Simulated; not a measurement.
# Monolayer ScHCl: surface electronic structure, part 4 of 4

Aim: the bands that angle-resolved photoemission would see on monolayer ScHCl, and the vacuum level.

DFT, LDA, plane-wave PAW, default files, scalar-relativistic.

So far, work function, upper face (eV): step 3 (relaxing the atoms) 4.01; step 4 (layer-resolved bands, DOS and potential) 4.01.

## 5. A slab without images along the normal

Cutting the Coulomb interaction along the normal removes the images by another route.

File input.yaml:

```yaml
crystal:
  lattice:
    - [3.3645540609, 0.0, 0.0]
    - [-1.6822770304, 2.9137892891, 0.0]
    - [0.0, 0.0, 20.7437988004]
  atoms:
    - { symbol: Cl, position: [0.3333333333, 0.6666666667, 0.6360182682] }
    - { symbol: Sc, position: [0.6666666667, 0.3333333333, 0.5597747361] }
    - { symbol: H, position: [0.0, 0.0, 0.5347533456] }
    - { symbol: H, position: [0.6666666667, 0.3333333333, 0.4652466544] }
    - { symbol: Sc, position: [0.0, 0.0, 0.4402252639] }
    - { symbol: Cl, position: [0.3333333333, 0.6666666667, 0.3639817318] }
  periodic: [true, true, false]
kpoints:
  mp_grid: { grid: [12, 12, 1] }
scf:
  occupations: { method: fermi_dirac, width: 0.05 }
  n_extra_bands: 8
hamiltonian:
  xc: lda
  pseudopotentials: { kind: paw }
output:
  forces: true
  write_potential: true
  volumetric_format: []
  dos:
    projected: true
    de: 0.05
    e_range: [-30, 12]
    method: { smearing: { sigma: 0.15, scheme: gaussian } }
```

The run is started by

```console
> dft run input.yaml --threads 2 --pin off --max-ram 4096MiB --backend cpu --events-out ev --progress --plain --runs-dir out
```

Numbers of over 12 decimals in the logs are rounded to 6 here.

The log of the run:

```text
Warning: crystal.periodic: the lattice vector that does not repeat stood 0.000° off the slab's normal, 20.744 Å along it as the deck builds it. The run solves the slab on a vector along the normal, 35.086 Å long, with every atom where it was (on the deck's vector they left 15.10 Å outside them, and the widest stretch free of ions among them is 1.58 Å). A fractional position that the run reports is one of the run's ce [...]
crystal.periodic: the lattice vector that does not repeat stood 0.000° off the slab's normal, 20.744 Å along it as the deck builds it. The run solves the slab on a vector along the normal, 35.086 Å long, with every atom where it was (on the deck's vector they left 15.10 Å outside them, and the widest stretch free of ions among them is 1.58 Å). A fractional position that the run reports is one of the run's cell, which [...]
[...]
Crystal: 6 atoms, lattice volume = 343.971 Å³
Basis set: ecut = 420 eV, 6801 PW (Γ)
Bands: 27, of which v1, the nominal top of the filled ones, is band 19 counted from 1 (18 counted from 0)
Symmetry: 12 space group operations
[...]
k-points: 19 of 144
[...]
SCF iter   1: F=—  HF=-6306.187399 eV  |F-HF|=—  |Δ(HF+E_count)|=         —  Δρ=4.47e-3  dr2=1.10e-1  ethr=1.77e-3  ⟨swp⟩=11.8  Hψ=3658  notcnv=0  defer=6
[...]
SCF iter   7: F=-6306.162245 eV  HF=-6306.162245 eV  |F-HF|=4.17e-10  |Δ(HF+E_count)|=   8.18e-8  Δρ=3.05e-6  dr2=2.68e-8  ethr=2.63e-10  ⟨swp⟩=22.5  Hψ=5403  notcnv=0
SCF 1 converged in 7 iterations: F = -6306.162245 eV  dr2 = 2.68e-8
[...]
SCF converged after 7 iterations
Free energy (F): -6306.162245 eV
[...]
Internal energy: -6306.153424 eV  (E = F + TS)
E sigma→0 (E₀):  -6306.157835 eV
Entropy (-TS):   -0.008820 eV (-1.470 meV/atom)
Fermi energy:    -4.013837 eV
[...]
--- Forces (eV/Å), atoms counted from 1 ---
  atom   1  Cl    -0.00000000     0.00000000     0.10247835
  atom   2  Sc    -0.00000000     0.00000000     0.07812891
  atom   3  H     -0.00000000    -0.00000000     0.01504661
  atom   4  H      0.00000000     0.00000000    -0.01504661
  atom   5  Sc     0.00000000     0.00000000    -0.07812891
  atom   6  Cl     0.00000000     0.00000000    -0.10247835
  max |Σ_I F_I| component: 2.78e-17 eV/Å
--- Band table (eV; the first three rows and the last of 19) ---
  k-point 0: bands = [... 15 lower, -8.4436, -8.4436, -7.9937, -3.4639, -3.4639, -3.4572, -2.9732, -2.9732, ... 4 higher]
  k-point 1: bands = [... 15 lower, -8.4816, -8.4503, -7.9252, -3.7544, -3.4677, -3.4000, -2.9836, -2.8915, ... 4 higher]
  k-point 2: bands = [... 15 lower, -8.5872, -8.5709, -8.0780, -4.3035, -3.4083, -3.3822, -2.9196, -2.6739, ... 4 higher]
  k-point 18: bands = [... 15 lower, -9.5784, -9.3724, -9.3724, -5.5512, -2.6677, -2.6677, -2.2161, -1.8181, ... 4 higher]
  the weakly bound empty levels are not read free of the cell's end (no_gap_told)
```

Elapsed: 8.4 s, on 2 threads of Arm Neoverse V1, shared host; peak memory 0.56 GiB.

Numbers from this step:

* smearing term TS: 0.008820 eV
* Fermi energy: -4.014 eV

The DOS has structure finer than the step of the table below, so its rows give means over 2 eV, whole bins alone (the curve runs from -30.0 to 2.23 eV). Peaks (eV: height): total -28.5: 28.0, -17.1: 7.79, -5.2: 8.56, 1.1: 6.97; Cl 3p -7.0: 2.33, -5.9: 4.48, -5.1: 5.30; Sc 3d -1.5: 2.49, 0.6: 3.98, 1.1: 5.98, 1.8: 3.96; H 1s -28.7: 0.273, -7.5: 0.857, -5.9: 0.563, -5.3: 2.09; Sc 4s -17.5: 0.350, -7.5: 0.570, -1.5: 0.103.

* holds the states left over by the projection beside any projected weight of its own. DOS against E, zero at the Fermi level; means over each step; 7 of 8 lines; values in states/eV/cell:

| E (eV) | total | Cl 3p | Sc 3d | H 1s | Sc 4s | Sc 4p* | Cl 3s |
| --- | --- | --- | --- | --- | --- | --- | --- |
| -28 | 5.99 | 0.0268 | 0.0132 | 0.0419 | 0.0123 | 0 | 0.0132 |
| -26 | 0 | 0 | 0 | 0 | 0 | 0 | 0 |
| -24 | 0 | 0 | 0 | 0 | 0 | 0 | 0 |
| -22 | 0 | 0 | 0 | 0 | 0 | 0 | 0 |
| -20 | 0 | 0 | 0 | 0 | 0 | 0 | 0 |
| -18 | 1.51 | 0.00635 | 0.0571 | 0.00173 | 0.100 | 0.0162 | 1.33 |
| -16 | 0.488 | 0.00150 | 0.0267 | 3.6e-4 | 0.00720 | 0.00458 | 0.447 |
| -14 | 0 | 0 | 0 | 0 | 0 | 0 | 0 |
| -12 | 0 | 0 | 0 | 0 | 0 | 0 | 0 |
| -10 | 0 | 0 | 0 | 0 | 0 | 0 | 0 |
| -8 | 1.29 | 0.635 | 0.133 | 0.284 | 0.197 | 0.0229 | 0.0218 |
| -6 | 4.87 | 3.32 | 0.712 | 0.636 | 0.0916 | 0.0783 | 0.0306 |
| -4 | 1.83 | 1.30 | 0.262 | 0.237 | 0.00551 | 0.0233 | 0.00348 |
| -2 | 0.705 | 0.0376 | 0.600 | 0.00378 | 0.0263 | 0.0372 | 9.8e-4 |
| 0 | 1.73 | 0.0725 | 1.57 | 0.00340 | 0.00968 | 0.0676 | 0.00349 |

Maxima picked by a test of local sharpness, so broad peaks and shoulders can be missing; peaks within 0.45 eV of a curve's cut are left out. Valence peaks, by row:

| photon energy (eV) | binding energy (eV) | height (% of the maximum within 13 eV) | main shell | its share (%) |
| --- | --- | --- | --- | --- |
| 21.2 | 5.85 | 79.46 | Cl 3p | 76.55 |
| 21.2 | 5.15 | 100 | Cl 3p | 66.69 |
| 21.2 | 1.5 | 30.48 | Sc 3d | 93.02 |
| 21.2 | 0.15 | 8.68 | Sc 3d | 95.16 |
| 100 | 28.5 | 341.9 | Sc 3p | 99.13 |
| 100 | 17.05 | 68.01 | Cl 3s | 87.99 |
| 100 | 6.95 | 40.78 | Cl 3p | 72.22 |
| 100 | 5.85 | 83.39 | Cl 3p | 69.41 |
| 100 | 5.15 | 100 | Cl 3p | 63.4 |
| 100 | 1.5 | 51.83 | Sc 3d | 95.85 |
| 100 | 0.15 | 14.9 | Sc 3d | 97.18 |
| 1487 | 28.5 | 1451 | Sc 3p | 99.67 |
| 1487 | 17.1 | 323.9 | Cl 3s | 98.89 |
| 1487 | 7 | 47.47 | Cl 3p | 90.24 |
| 1487 | 5.85 | 91.44 | Cl 3p | 92.18 |
| 1487 | 5.05 | 100 | Cl 3p | 94.38 |
| 1487 | 1.5 | 9.399 | Sc 3d | 56.66 |
| 5950 | 28.5 | 1847 | Sc 3p | 99.36 |
| 5950 | 17.1 | 1081 | Cl 3s | 99.17 |
| 5950 | 7.4 | 55.4 | Cl 3p | 55.96 |
| 5950 | 7 | 54.67 | Cl 3p | 76.61 |
| 5950 | 5.85 | 98.42 | Cl 3p | 83.73 |
| 5950 | 5.1 | 100 | Cl 3p | 91.82 |
| 5950 | 1.5 | 8.623 | Sc 4s | 36.62 |

The planar mean, electrostatic potential oscillates, so the rows of the table below give means over windows of 2 Å about each position, cut where the curve ends. Its maxima inside the range that stand out by 2 % of the span (Å: eV): 8.3: -5.42, 10.4: -0.220, 12.4: -5.41. Its minima: 7.6: -9.36, 9.2: -13.5, 11.5: -13.5, 13.2: -9.35.

From the Fermi level. The planar mean, electrostatic potential by z; means over each step:

| z (Å) | planar mean, electrostatic potential (eV) |
| --- | --- |
| 0 | 4.01 |
| 2 | 4.01 |
| 4 | 4.01 |
| 6 | 2.92 |
| 8 | -7.81 |
| 10 | -6.11 |
| 12 | -9.42 |
| 14 | -1.33 |
| 16 | 4.00 |
| 18 | 4.01 |
| 20 | 4.01 |
| 22 | 4.01 |
| 24 | 4.01 |
| 26 | 4.01 |
| 28 | 4.01 |
| 30 | 4.01 |
| 32 | 4.01 |
| 34 | 4.01 |

Spectra as before, but with a recipe of its own (widths, and in some runs the light), which changes peak heights and what is resolved: Gaussian 0.1 eV, Lorentzian 0.2 eV plus 0 times the binding energy, unpolarised light, analyser at 54.7°, emission 0° from the normal, Fermi edge at 77 K; some photon energies differ too.

The work function move by 0.00 eV at most against the base run, so this change doesn't matter for them.

## 6. Other settings

This step: DFT, LDA, plane-wave PAW, default files, scalar-relativistic; changed: basis.ecutwfc = "250 eV", crystal.symmetry = {"detect": false}.

Other settings are tried.

Changes to input.yaml since step 5:

```diff
@@ -12,3 +12,3 @@
     - { symbol: Cl, position: [0.3333333333, 0.6666666667, 0.3639817318] }
-  periodic: [true, true, false]
+  symmetry: { detect: false }
 kpoints:
@@ -30 +30,3 @@
     method: { smearing: { sigma: 0.15, scheme: gaussian } }
+basis:
+  ecutwfc: "250 eV"
```

The log of the run:

```text
Warning: basis.ecutwfc = 250 eV is below the records' recommended 420 eV, and the density's cutoff is lower with it unless basis.ecutrho_ratio is high enough to keep the records' density cutoff: compare with a run at a higher cutoff
[...]
Crystal: 6 atoms, lattice volume = 203.364 Å³
Basis set: ecut = 250 eV, 1859 PW (Γ)
Bands: 27, of which v1, the nominal top of the filled ones, is band 19 counted from 1 (18 counted from 0)
Symmetry: 1 space group operations
k-points: 74 of 144 (time reversal used)
[...]
SCF iter   1: F=—  HF=-6305.162636 eV  |F-HF|=—  |Δ(HF+E_count)|=         —  Δρ=8.49e-3  dr2=1.18e-1  ethr=1.77e-3  ⟨swp⟩=7.2  Hψ=10016  notcnv=0  defer=19
[...]
SCF iter   7: F=-6305.122966 eV  HF=-6305.122966 eV  |F-HF|=2.96e-8  |Δ(HF+E_count)|=   6.53e-7  Δρ=3.86e-6  dr2=1.50e-8  ethr=2.63e-10  ⟨swp⟩=15.9  Hψ=15891  notcnv=0
SCF 1 converged in 7 iterations: F = -6305.122966 eV  dr2 = 1.50e-8
[...]
SCF converged after 7 iterations
Free energy (F): -6305.122966 eV
[...]
Internal energy: -6305.113946 eV  (E = F + TS)
E sigma→0 (E₀):  -6305.118456 eV
Entropy (-TS):   -0.009020 eV (-1.503 meV/atom)
Fermi energy:    1.552042 eV
[...]
--- Forces (eV/Å), atoms counted from 1 ---
  atom   1  Cl     0.00000040     0.00000092     0.15874855
  atom   2  Sc    -0.00000002    -0.00000085    -0.01455125
  atom   3  H      0.00000008    -0.00000011     0.00595487
  atom   4  H     -0.00000011     0.00000007    -0.00595457
  atom   5  Sc     0.00000004     0.00000084     0.01455130
  atom   6  Cl    -0.00000042    -0.00000087    -0.15874862
  max |Σ_I F_I| component: 2.91e-7 eV/Å
--- Band table (eV; the first three rows and the last of 74) ---
  k-point 0: bands = [... 15 lower, -2.8716, -2.8716, -2.4128, 2.0987, 2.0987, 2.1072, 2.5891, 2.5891, ... 4 higher]
  k-point 1: bands = [... 15 lower, -2.9102, -2.8782, -2.3467, 1.8060, 2.0970, 2.1656, 2.5743, 2.6704, ... 4 higher]
  k-point 2: bands = [... 15 lower, -3.0159, -2.9947, -2.4948, 1.2657, 2.1606, 2.1802, 2.6599, 2.8969, ... 4 higher]
  k-point 73: bands = [... 15 lower, -3.6718, -3.4691, -3.4364, -0.1166, 1.4726, 2.7178, 4.2627, 4.3484, ... 4 higher]
```

Run time: 12 s. Hardware: 2 threads; peak memory 0.41 GiB; 24 s of CPU time.

Residual by cycle:

cycle, log10 residual and a bar from the least value:
```
        1       -0.9 ##############################
        2       -1.0 ##############################
        3       -2.1 #########################
        4       -4.1 ################
        5       -4.8 #############
        6       -6.3 #######
        7       -7.8
```

The run finished with changed settings (basis.ecutwfc = "250 eV" and crystal.symmetry = {"detect": false}); it serves as a test.

The two runs compared:

| quantity | this run | sound run | difference |
| --- | --- | --- | --- |
| free energy (eV) | -6305.1 | -6306.2 | 1.04 |
| energy at zero smearing (eV) | -6305.1 | -6306.2 | 1.04 |
| smearing term TS (eV) | 0.0090202 | 0.0088205 | 2.0e-4 |
| Fermi energy (eV) | 1.5520 | 1.5576 | -0.00558 |
| gap by band count (eV) | -0.62610 | -0.63384 | 0.00773 |
| symmetry operations | 1 | 12 | -11 |
| share of occupied states in no projected shell (of the occupied states in the window) | 0.0053 | 0.0054 | -1.0e-4 |
| DOS at the Fermi level (states/eV/cell) | 1.1228 | 1.1035 | 0.0193 |
| work function, upper face (eV) | 4.0258 | 4.0138 | 0.0120 |
| work function, lower face (eV) | 4.0258 | 4.0138 | 0.0120 |

## 7. Results

- work function: 4.01 eV

What this shows: The Fermi level of monolayer ScHCl lies 4.01 eV below the vacuum. At 1486.7 eV the valence spectrum has its highest listed peaks within 13 eV at 5.1 eV (Cl 3p), 5.8 eV (Cl 3p) and 7.0 eV (Cl 3p), and the deeper Sc 3p line at 28.5 eV is higher still (without the spin–orbit splitting that a measurement shows). The shell named is the one with most of the intensity, cross sections included, not always the one with most states there. In the main run, from 1486.7 eV towards hard X-rays the Cl 3s share grows by 22 points, as its cross section falls more slowly with photon energy than those of the shells it gains on. With Coulomb interaction cut along the normal, the work function stays within 0.02 eV. The structure comes from a computed Materials Project entry, not from a measurement. Small or evenly spaced maxima in the DOS and spectra can be ripples of the k-mesh.

[Logs are printed without paths, hosts, clocks, repeated set-up lines and the standing remarks that a program may print on its own settings, such as how far it seeks lower states.]

[Hosts, paths, dates, database ids (printed as entryN), source tags and the programs' standing remarks are cut or masked in the printed files.]

[Maps of the electrostatic potential energy from the program leave out the sawtooth potential of an applied field or a dipole correction, so their vacuum need not be flat; work functions include it.]
